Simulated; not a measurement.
# RaF2: the band gap under zero-point and thermal motion, part 3 of 4

Aim: by how much do lattice vibrations shift the gap of RaF2 at 0 K and on heating?

DFT PBEsol, scalar-relativistic, plane waves, PAW.

So far. Step 3 (Curvature at the band edges): The refined gap is 5.941 eV, 28 meV under the value on the ground-state mesh, which misses an extremum. Spin–orbit coupling is left out, and with these heavy atoms it can move the edges and change the masses. Step 4 (Linear response at Γ): The ions raise the dielectric constant from 2.43 to 8.91, as means over the axes. At Γ itself the modes leave out the LO-TO term; with it the longitudinal polar modes lie above their transverse partners.

The database entry behind the starting cell is an old determination (1936), so it need not match the best structure at ambient conditions.

## Step 11: Phonons, q mesh 2×2×2

This step: DFT PBEsol, scalar-relativistic, plane waves, PAW.

Contents of input.yaml:

```yaml
crystal:
  lattice:
    - [0.0, 3.184, 3.184]
    - [3.184, 0.0, 3.184]
    - [3.184, 3.184, 0.0]
  atoms:
    - { symbol: Ra, position: [0.0, 0.0, 0.0] }
    - { symbol: F, position: [0.25, 0.25, 0.25] }
    - { symbol: F, position: [0.75, 0.75, 0.75] }
kpoints:
  mp_grid: { grid: [6, 6, 6] }
hamiltonian:
  xc: pbesol
scf:
  occupations: { method: fixed }
output:
  eigenvalues: true
phonons:
  method: dfpt
  qmesh: [2, 2, 2]
  temperatures: { t_max: 400, t_step: 50 }
  qpath:
    path:
      - [[0.0, 0.0, 0.0], [0.5, 0.0, 0.5], [0.5, 0.25, 0.75], [0.375, 0.375, 0.75], [0.0, 0.0, 0.0], [0.5, 0.5, 0.5], [0.625, 0.25, 0.625], [0.5, 0.25, 0.75], [0.5, 0.5, 0.5], [0.375, 0.375, 0.75]]
      - [[0.625, 0.25, 0.625], [0.5, 0.0, 0.5]]
    npoints: 10
```

Command:

```bash
> dft run input.yaml --threads 16 --pin off --max-ram 61440MiB --backend cuda --events-out ev --progress --plain --runs-dir out
```

Numbers of over 12 decimals in the logs are rounded to 6 here.

Output:

```text
Warning: phonons: the dynamical matrix that this run interpolates holds no multipole term above the dipole-dipole one, and a site of this crystal is no centre of inversion, so its interpolated transverse optical and acoustic branches and sound speeds can stay off near Gamma, and the density of states and the thermodynamics with them. What a run solves at a wave vector of phonons.qpoints, Gamma apart, where the deck admits one, is free of this, and under fd what a larger phonons.supercell samples
[...]
Crystal: 3 atoms, lattice volume = 64.558 Å³
Basis set: ecut = 540 eV, 1837 PW (Γ), exchange–correlation on 80×80×80 points (8 copies of the dense FFT grid, shifted against one another)
Bands: 21, of which v1, the nominal top of the filled ones, is band 17 counted from 1 (16 counted from 0)
Symmetry: 48 space group operations
k-points: 16 of 216
[...]
SCF iter   1: F=—  HF=-16800.465782 eV  |F-HF|=—  |Δ(HF+E_count)|=         —  Δρ=2.34e-1  dr2=3.30e1  ethr=3.10e-3  ⟨swp⟩=6.0  Hψ=1965  notcnv=0  defer=22
[...]
SCF iter   2: F=—  HF=-16797.082247 eV  |F-HF|=—  |Δ(HF+E_count)|=    3.38e0  Δρ=1.97e-1  dr2=1.60e1  ethr=3.10e-3  ⟨swp⟩=4.1  Hψ=1489  notcnv=0  defer=18
[...]
SCF iter  11: F=-16792.041594 eV  HF=-16792.041594 eV  |F-HF|=3.64e-12  |Δ(HF+E_count)|=  2.18e-11  Δρ=2.39e-8  dr2=2.27e-13  ethr=1.00e-12  ⟨swp⟩=11.9  Hψ=2856  notcnv=0
SCF 1 converged in 11 iterations: F = -16792.041594 eV  dr2 = 2.27e-13
[...]
k-points: 30 of 216 (irreducible under 8 space group operations, time reversal used)
[...]
SCF iter   4: F=-16792.041594 eV  HF=-16792.041594 eV  |F-HF|=2.55e-11  |Δ(HF+E_count)|=  1.46e-11  Δρ=4.32e-7  dr2=4.51e-11  ethr=1.00e-12  ⟨swp⟩=8.2  Hψ=3335  notcnv=0
SCF 2 converged in 4 iterations: F = -16792.041594 eV  dr2 = 4.51e-11
[...]
DFPT response loops at q = (0, 0, 0) (fractional): preconditioner auto → none (the input reference at scf.mixing.eps_inf says where Resta's filter doesn't serve); β = 0.50; Anderson in place of MSR1
[...]
SCF converged after 11 iterations
Free energy (F): -16792.041594 eV
[...]
Internal energy: -16792.041594 eV  (E = F + TS)
E sigma→0 (E₀):  -16792.041594 eV
Fermi energy:    4.637970 eV
[...]
--- Band table (eV; the first three rows and the last of 16) ---
  k-point 0: bands = [... 13 lower, 3.1845, 4.4930, 4.4930, 4.4930, 10.6069, 14.3775, 14.3775, 16.4907]
  k-point 1: bands = [... 13 lower, 3.4773, 4.2962, 4.4855, 4.4855, 11.2817, 14.2843, 14.2843, 16.0759]
  k-point 2: bands = [... 13 lower, 3.9367, 4.1174, 4.5019, 4.5019, 12.5994, 14.1957, 14.1957, 14.9490]
  k-point 15: bands = [... 13 lower, 4.2838, 4.3145, 4.3770, 4.4455, 12.0358, 14.3666, 15.1077, 15.6390]
--- Phonons (Γ-DFPT): 2 representative perturbations + reference (Σ response iterations 10) ---
  ASR residual: 8.826e-5 → 0.000e0 eV/Å²; symmetrization residual: 3.970e-10 eV/Å²
  ASR residual per site (eV/Å²): 8.83e-5 1.51e-5 1.51e-5
  Γ frequencies (cm⁻¹): 0.00 0.00 0.00 158.72 158.72 158.72 221.27 221.27 221.27
  Unit cell's response to a homogeneous field, on a k mesh of 6×6×6: 1 representative field direction (Σ response iterations 7)
  ε∞ (high-frequency dielectric tensor):
        2.426901    -0.000000    -0.000000
        0.000000     2.426901     0.000000
        0.000000     0.000000     2.426901
  ε⁰ (static dielectric tensor): not given — the deck does not say what the cell's rigid motions are, and on a molecule in a box or a wire the rigid rotations would enter the sum over the modes at Γ. For a crystal or a slab, whose only rigid motions are the translations, set phonons.rigid_motions: translations.
  Born effective charges Z* (e; rows j = field, columns β = displacement):
    site 0:
         2.64014   -0.00000   -0.00000
         0.00000    2.64014    0.00000
         0.00000    0.00000    2.64014
    site 1:
        -1.32007    0.00000   -0.00000
        -0.00000   -1.32007   -0.00000
         0.00000   -0.00000   -1.32007
    site 2:
        -1.32007    0.00000    0.00000
        -0.00000   -1.32007   -0.00000
         0.00000   -0.00000   -1.32007
  Z* charge neutrality: 3.682e-6 e pre-enforcement
[...]
optical modes at Γ without the LO–TO term, one row a degenerate level:
      ω (cm⁻¹)  modes    IR ((D/Å)²/amu)
        158.72      3            14.8311
        221.27      3             0.0000
  optical modes at Γ + LO–TO along q̂ = [1.0000, 0.0000, 0.0000]:
      ω (cm⁻¹)  modes    IR ((D/Å)²/amu)
        158.72      2             9.8874
        221.27      3             0.0000
        304.12      1             4.9437
  optical modes at Γ + LO–TO along q̂ = [0.0000, 1.0000, 0.0000]:
      ω (cm⁻¹)  modes    IR ((D/Å)²/amu)
        158.72      2             9.8874
        221.27      3             0.0000
        304.12      1             4.9437
  optical modes at Γ + LO–TO along q̂ = [0.0000, 0.0000, 1.0000]:
      ω (cm⁻¹)  modes    IR ((D/Å)²/amu)
        158.72      2             9.8874
        221.27      3             0.0000
        304.12      1             4.9437
--- Phonons (arbitrary-q DFPT): 3 irreducible q on the 2×2×2 mesh ---
  q = [0.0000, 0.0000, 0.0000] (star 1, of the zone-centre solve; hermiticity 2.63e-10, symmetrization 1.41e-11): -0.00 -0.00 0.00 158.72 158.72 158.72 221.27 221.27 221.27
  q = [0.0000, 0.0000, -0.5000] (star 4, 2 solved perturbations in 128 linear systems a pass and spin channel, the states on 32 of 216 k-point pairs; hermiticity 2.13e-10, symmetrization 1.00e-11): 50.29 50.29 107.49 173.43 173.43 196.34 201.43 201.43 268.62
[...]
sum rule: each row above includes the acoustic sum rule's correction from the zone centre's row sums; it moved no ω² by more than (0.47 cm⁻¹)²
  mesh force constants: q→R imaginary residual 1.89e-17; ASR residual 8.826e-5 → 0.000e0 eV/Å²; symmetrization residual 3.553e-15 eV/Å²
  interpolated dispersion: 103 rows × 9 modes
  density of states and harmonic sums: on the 18×18×18 q-mesh, interpolated from the force constants of a 2×2×2 supercell (with the dipole–dipole term)
  largest difference from the sums on the solved wave vectors: F 1.67e-2 eV, S 7.47e-5 and C_V 3.15e-5 eV/K
  zero-point energy: 0.088208 eV/cell   skipped modes (ω ≤ 0): 3   left out of the sums: 5.72e-5 of the cell's modes: C_V's classical limit lies that fraction below 3 k_B per atom; for a crystal, a wire or a layer, F and S can be off by more, and a phonons.interpolated_qmesh denser along its periods is the remedy for the sampling
```

Run time: 4.1 s. Hardware: 1 × NVIDIA GB200 with 16 threads of Arm Neoverse V2, shared host; peak memory 1.7 GiB; 14 s of CPU time.

Numbers from this step:

```yaml
free_energy: -16792.0416 eV
energy_per_atom: -5597.3472 eV
vbm_k: 0.1667, 0.3333, -0.5
eps_static_absent: rigid_motions_undeclared
lowest_frequency_on_the_path: 0 cm⁻¹
zero_point_energy: 0.08821 eV/cell
unstable_on_mesh: no
share_of_imaginary_modes_in_the_plain_interpolation_between_solved_wavevectors: 0
highest_frequency_solved_or_plainly_interpolated: 303.7 cm⁻¹
mean_frequency: 158.1 cm⁻¹
phonon_gap: 115, 136.1 cm⁻¹, widest gap in the spectrum
debye_temperature_second_moment: 321 K, from the second moment of the spectrum
log_mean_frequency: 139.3 cm⁻¹
gap_on_the_ground_state_mesh: 5.969 eV
```

LO-TO term included. The phonon branches at the labelled points (cm⁻¹):

| point | branch 1 | branch 2 | branch 3 | branch 4 | branch 5 | branch 6 | branch 7 | branch 8 | branch 9 |
| --- | --- | --- | --- | --- | --- | --- | --- | --- | --- |
| Γ | 0 | 0 | 0 | 159 | 159 | 221 | 221 | 221 | 304 |
| halfway | 52 | 52 | 83 | 156 | 156 | 185 | 213 | 213 | 299 |
| X | 69 | 69 | 116 | 136 | 163 | 163 | 200 | 200 | 296 |
| halfway | 71 | 76 | 109 | 137 | 163 | 171 | 197 | 215 | 283 |
| W | 73 | 94 | 94 | 137 | 163 | 186 | 186 | 242 | 257 |
| halfway | 69 | 87 | 101 | 138 | 163 | 180 | 195 | 230 | 267 |
| K | 66 | 86 | 103 | 139 | 165 | 177 | 202 | 219 | 272 |
| halfway | 48 | 58 | 83 | 152 | 185 | 193 | 206 | 217 | 280 |
| Γ | 0 | 0 | 0 | 159 | 159 | 221 | 221 | 221 | 304 |
| halfway | 41 | 41 | 76 | 172 | 172 | 206 | 206 | 209 | 287 |
| L | 50 | 50 | 108 | 173 | 173 | 196 | 201 | 201 | 269 |
| halfway | 58 | 72 | 104 | 157 | 170 | 181 | 202 | 228 | 261 |
| U | 66 | 86 | 103 | 139 | 165 | 177 | 202 | 219 | 272 |
| halfway | 69 | 87 | 101 | 138 | 163 | 180 | 195 | 230 | 267 |
| W | 73 | 94 | 94 | 137 | 163 | 186 | 186 | 242 | 257 |
| halfway | 61 | 75 | 103 | 153 | 168 | 182 | 199 | 232 | 259 |
| L | 50 | 50 | 108 | 173 | 173 | 196 | 201 | 201 | 269 |
| halfway | 58 | 72 | 104 | 157 | 170 | 181 | 202 | 228 | 261 |
| K | 66 | 86 | 103 | 139 | 165 | 177 | 202 | 219 | 272 |
| jump to U | 66 | 86 | 103 | 139 | 165 | 177 | 202 | 219 | 272 |
| halfway | 68 | 74 | 112 | 136 | 163 | 167 | 201 | 206 | 289 |
| X | 69 | 69 | 116 | 136 | 163 | 163 | 200 | 200 | 296 |

The phonon branches as a text plot (rows in cm⁻¹):

```
    298 |**********            *******                          *
    285 |          *         **       *                       **
    272 |           *  ***  *          ****    **      ***   *
    260 |            **   **               ****  ******   ***
    247 |             *                           *
    234 |            * *  *                  *   * ***      *
    222 |****       *   ** **********      ** ***     *   ** *
    209 | ** ***  **         ***    ***   *            * *    **
    196 |   *   *****  ********        *********** **************
    184 |    *       ***  * ***            **** ******** *****
    171 |     *    **   ****   *     ***********     ***********
    158 |*****************    *******       *  *******    **  ***
    146 |                 ****               **    **       **
    133 |       **********                     ****           ***
    120 |       ***                                             *
    108 |      *   **   **              *****  **    *******  **
     95 |     *      ***  ***          *     **  ****       **
     82 |    *      *  *** * *        *      ****   *       ***
     70 |   *   **********  * *             * ********    ** ****
     57 |  * ***          **** *     *    ****       *** ****
     44 |   *                ** *   * ****              *
     32 | **                   **   **
     19 |**                     ** *
      6 |*                       ***
         Γ       X    W  K        Γ      L     U  W     L   K|U X
```

Tetrahedra on 18 18 18, mean over bins of 5 cm⁻¹. Phonon density of states against wavenumber; read off at these points:

| wavenumber (cm⁻¹) | phonon density of states (1/cm⁻¹/cell) |
| --- | --- |
| 2 | 2.0e-5 |
| 12 | 6.0e-4 |
| 22 | 0.00247 |
| 32 | 0.00633 |
| 42 | 0.0157 |
| 52 | 0.0514 |
| 62 | 0.0656 |
| 68 | 0.0685 |
| 72 | 0.0377 |
| 88 | 0.0268 |
| 98 | 0.0507 |
| 102 | 0.0641 |
| 108 | 0.0218 |
| 118 | 1.1e-4 |
| 128 | 0 |
| 138 | 0.0212 |
| 148 | 0.0300 |
| 158 | 0.0488 |
| 162 | 0.0872 |
| 168 | 0.0795 |
| 178 | 0.0616 |
| 188 | 0.0343 |
| 198 | 0.064 |
| 202 | 0.0929 |
| 208 | 0.0417 |
| 218 | 0.0713 |
| 232 | 0.0220 |
| 242 | 4.1e-4 |
| 252 | 1.0e-5 |
| 262 | 0.0292 |
| 272 | 0.0240 |
| 282 | 0.0205 |
| 292 | 0.0193 |
| 302 | 0.00323 |

The highest branch reaches 304 cm⁻¹ on this path, at Γ. No branch goes imaginary on this path.

## Step 12: Reference at rest, 24 atoms

System of this step: RaF2. Symmetry: Fm-3m, No. 225, cubic system. The conventional cell has a = 6.368 Å, b = 6.368 Å, c = 6.368 Å, α = 90.00°, β = 90.00°, γ = 90.00°. Ra has 8 F at 2.76 Å nearest. F has 4 Ra at 2.76 Å nearest. Farther neighbours and most contacts between anions are not listed.

Contents of input.yaml:

```yaml
crystal:
  lattice:
    - [0.0, 6.368, 6.368]
    - [6.368, 0.0, 6.368]
    - [6.368, 6.368, 0.0]
  atoms:
    - { symbol: Ra, position: [0.0, 0.0, 0.0] }
    - { symbol: Ra, position: [0.5, 0.0, 0.0] }
    - { symbol: Ra, position: [0.0, 0.5, 0.0] }
    - { symbol: Ra, position: [0.5, 0.5, 0.0] }
    - { symbol: Ra, position: [0.0, 0.0, 0.5] }
    - { symbol: Ra, position: [0.5, 0.0, 0.5] }
    - { symbol: Ra, position: [0.0, 0.5, 0.5] }
    - { symbol: Ra, position: [0.5, 0.5, 0.5] }
    - { symbol: F, position: [0.125, 0.125, 0.125] }
    - { symbol: F, position: [0.625, 0.125, 0.125] }
    - { symbol: F, position: [0.125, 0.625, 0.125] }
    - { symbol: F, position: [0.625, 0.625, 0.125] }
    - { symbol: F, position: [0.125, 0.125, 0.625] }
    - { symbol: F, position: [0.625, 0.125, 0.625] }
    - { symbol: F, position: [0.125, 0.625, 0.625] }
    - { symbol: F, position: [0.625, 0.625, 0.625] }
    - { symbol: F, position: [0.375, 0.375, 0.375] }
    - { symbol: F, position: [0.875, 0.375, 0.375] }
    - { symbol: F, position: [0.375, 0.875, 0.375] }
    - { symbol: F, position: [0.875, 0.875, 0.375] }
    - { symbol: F, position: [0.375, 0.375, 0.875] }
    - { symbol: F, position: [0.875, 0.375, 0.875] }
    - { symbol: F, position: [0.375, 0.875, 0.875] }
    - { symbol: F, position: [0.875, 0.875, 0.875] }
kpoints:
  mp_grid: { grid: [2, 2, 2] }
hamiltonian:
  xc: pbesol
scf:
  occupations: { method: gaussian, width: 0.01 }
  n_extra_bands: 8
output:
  stress: true
  eigenvalues: true
  eigenstates:
    kpoints:
      - [0.0, 0.511715308, 0.488284692]
      - [0.511715308, 0.0, 0.488284692]
      - [0.511715308, 0.488284692, 0.0]
      - [0.0, 0.0, 0.0]
```

Output:

```text
[...]
GPU FFT provider: cuFFT
GPU libraries: cuBLAS 13.8.1, cuFFT 12.4.0, cuSOLVER 12.3.2
[...]
Crystal: 24 atoms, lattice volume = 516.463 Å³
Basis set: ecut = 540 eV, 14649 PW (Γ)
Bands: 144, of which v1, the nominal top of the filled ones, is band 136 counted from 1 (135 counted from 0)
Symmetry: 384 space group operations
[...]
k-points: 3 of 8
[...]
0.000000      -0.960386       0.000000
       -0.000000       0.000000      -0.960386
  P = ⅓ Tr σ = -0.9604 GPa (-9.604 kbar)
--- Band table (eV) ---
  k-point 0: bands = [... 132 lower, 4.5316, 4.5316, 4.5316, 4.5316, 10.6070, 11.8557, 11.8557, 11.8557, ... 4 higher]
  k-point 1: bands = [... 132 lower, 4.5448, 4.5448, 4.5448, 4.5448, 11.9417, 11.9417, 12.3681, 12.3681, ... 4 higher]
  k-point 2: bands = [... 132 lower, 4.6660, 4.6660, 4.6660, 4.6660, 12.1092, 12.1092, 12.2028, 12.2028, ... 4 higher]
[key lines of the parts left out:]
SCF converged after 10 iterations
Free energy (F): -134336.332658 eV
Fermi energy:    7.636543 eV
```

Run time: 1.9 s. Hardware: 1 × NVIDIA GB200 with 16 threads; peak memory 1.9 GiB.

From the run's Fermi level; bands 1 to 136 are filled. Levels at the listed points:

| k1 | k2 | k3 | band 134 (eV) | band 135 (eV) | band 136 (eV) | band 137 (eV) | band 138 (eV) | band 139 (eV) |
| --- | --- | --- | --- | --- | --- | --- | --- | --- |
| 0 | 0.5117 | 0.4883 | -2.971 | -2.971 | -2.97 | 4.474 | 4.474 | 4.567 |
| 0.5117 | 0 | 0.4883 | -2.971 | -2.971 | -2.97 | 4.474 | 4.474 | 4.567 |
| 0.5117 | 0.4883 | 0 | -2.971 | -2.971 | -2.97 | 4.474 | 4.474 | 4.567 |
| 0 | 0 | 0 | -3.105 | -3.105 | -3.105 | 2.97 | 4.219 | 4.219 |

The run ends at a pressure of -0.96 GPa.

## Step 13: Thermal line, sign 1

All modes are displaced at once by their r.m.s. amplitudes at 0 K with random signs.

Contents of input.yaml:

```yaml
crystal:
  lattice:
    - [0.0, 6.368, 6.368]
    - [6.368, 0.0, 6.368]
    - [6.368, 6.368, 0.0]
  atoms:
    - { symbol: Ra, position: [-0.0009785394, -2.71264e-05, 0.0045856239] }
    - { symbol: Ra, position: [0.4974454579, -0.0020316517, 0.0016863687] }
    - { symbol: Ra, position: [-0.002660145, 0.504151821, 0.0040925153] }
    - { symbol: Ra, position: [0.5060341282, 0.5032586642, -0.0051181688] }
    - { symbol: Ra, position: [-0.0001593712, -0.0031631774, 0.4930029628] }
    - { symbol: Ra, position: [0.4932787227, 0.0003563946, 0.500338938] }
    - { symbol: Ra, position: [-0.0001482885, 0.4994913008, 0.503732743] }
    - { symbol: Ra, position: [0.5031752683, 0.5001992444, 0.4956227082] }
    - { symbol: F, position: [0.1353680694, 0.1296111533, 0.1109311937] }
    - { symbol: F, position: [0.605501931, 0.1377151134, 0.1271364726] }
    - { symbol: F, position: [0.1304928645, 0.6340534828, 0.1277300219] }
    - { symbol: F, position: [0.6282245444, 0.6287173505, 0.1214816596] }
    - { symbol: F, position: [0.1175998075, 0.1135326118, 0.6407248733] }
    - { symbol: F, position: [0.6390625379, 0.1077361815, 0.6285538178] }
    - { symbol: F, position: [0.1260109988, 0.6060159814, 0.6374577791] }
    - { symbol: F, position: [0.6173607999, 0.6210747498, 0.6356340826] }
    - { symbol: F, position: [0.3863277697, 0.372982131, 0.3819963997] }
    - { symbol: F, position: [0.8846526746, 0.3695845308, 0.389330923] }
    - { symbol: F, position: [0.3864496412, 0.8652671656, 0.3734613547] }
    - { symbol: F, position: [0.8708947109, 0.8802169203, 0.353077934] }
    - { symbol: F, position: [0.3802448757, 0.3817933321, 0.8665763724] }
    - { symbol: F, position: [0.8926077, 0.3724454933, 0.8724273348] }
    - { symbol: F, position: [0.3741765573, 0.8754520838, 0.8821791783] }
    - { symbol: F, position: [0.8727647039, 0.8772061739, 0.8757646607] }
kpoints:
  mp_grid: { grid: [2, 2, 2] }
hamiltonian:
  xc: pbesol
scf:
  occupations: { method: gaussian, width: 0.01 }
  n_extra_bands: 8
output:
  stress: true
  eigenvalues: true
  eigenstates:
    kpoints:
      - [0.0, 0.511715308, 0.488284692]
      - [0.511715308, 0.0, 0.488284692]
      - [0.511715308, 0.488284692, 0.0]
      - [0.0, 0.0, 0.0]
```

Output:

```text
[...]
Crystal: 24 atoms, lattice volume = 516.463 Å³
Basis set: ecut = 540 eV, 14649 PW (Γ)
Bands: 144, of which v1, the nominal top of the filled ones, is band 136 counted from 1 (135 counted from 0)
Symmetry: 1 space group operations
[...]
k-points: 8
[...]
SCF iter   1: F=—  HF=-134403.428157 eV  |F-HF|=—  |Δ(HF+E_count)|=         —  Δρ=2.34e-1  dr2=2.65e2  ethr=3.10e-3  ⟨swp⟩=9.4  Hψ=6033  notcnv=0
[...]
SCF iter   6: F=—  HF=-134335.967380 eV  |F-HF|=—  |Δ(HF+E_count)|=   4.77e-2  Δρ=1.72e-3  dr2=1.21e-2  ethr=1.57e-5  ⟨swp⟩=5.2  Hψ=2275  notcnv=0  defer=25
[...]
SCF iter  10: F=—  HF=-134335.977877 eV  |F-HF|=—  |Δ(HF+E_count)|=   2.09e-3  Δρ=2.73e-5  dr2=2.29e-6  ethr=3.08e-9  ⟨swp⟩=2.0  Hψ=1891  notcnv=0  defer=25
[...]
SCF iter  12: F=-134335.977877 eV  HF=-134335.977877 eV  |F-HF|=3.77e-8  |Δ(HF+E_count)|=   2.30e-7  Δρ=1.21e-6  dr2=7.23e-9  ethr=3.68e-11  ⟨swp⟩=13.2  Hψ=7096  notcnv=0
SCF 1 converged in 12 iterations: F = -134335.977877 eV  dr2 = 7.23e-9
[...]
SCF converged after 12 iterations
Free energy (F): -134335.977877 eV
[...]
Internal energy: -134335.977877 eV  (E = F + TS)
E sigma→0 (E₀):  -134335.977877 eV
Fermi energy:    7.672743 eV
[...]
--- Stress (GPa, compression-positive) ---
       -0.727192       0.308337       0.032944
        0.308337      -0.701954      -0.103311
        0.032944      -0.103311      -0.666925
  P = ⅓ Tr σ = -0.6987 GPa (-6.987 kbar)
--- Band table (eV; the first three rows and the last of 8) ---
[...]
```

Run time: 3.5 s. Hardware: 1 × NVIDIA GB200 with 16 threads; peak memory 1.9 GiB; 5.9 s of CPU time.

Numbers from this step:

```
free energy     : -134335.9779 eV
pressure        : -0.6987 GPa
energy per atom : -5597.3324 eV
```

From the run's Fermi level; bands 1 to 136 are filled. Levels at the listed points:

| k1 | k2 | k3 | band 134 (eV) | band 135 (eV) | band 136 (eV) | band 137 (eV) | band 138 (eV) | band 139 (eV) |
| --- | --- | --- | --- | --- | --- | --- | --- | --- |
| 0 | 0.5117 | 0.4883 | -2.947 | -2.924 | -2.902 | 4.287 | 4.344 | 4.485 |
| 0.5117 | 0 | 0.4883 | -2.934 | -2.921 | -2.901 | 4.326 | 4.378 | 4.462 |
| 0.5117 | 0.4883 | 0 | -2.943 | -2.924 | -2.916 | 4.343 | 4.359 | 4.471 |
| 0 | 0 | 0 | -2.998 | -2.959 | -2.944 | 2.901 | 4.044 | 4.148 |

The run ends at a pressure of -0.70 GPa.

[end of part 3 of 4]

[Launcher and loader lines and one remark on files are left out of these logs.]

[Logs are printed without paths, hosts, clocks, repeated set-up lines and the standing remarks that a program may print on its own settings, such as how far it seeks lower states.]

[Hosts, paths, dates, database ids (printed as entryN), source tags and the programs' standing remarks are cut or masked in the printed files.]
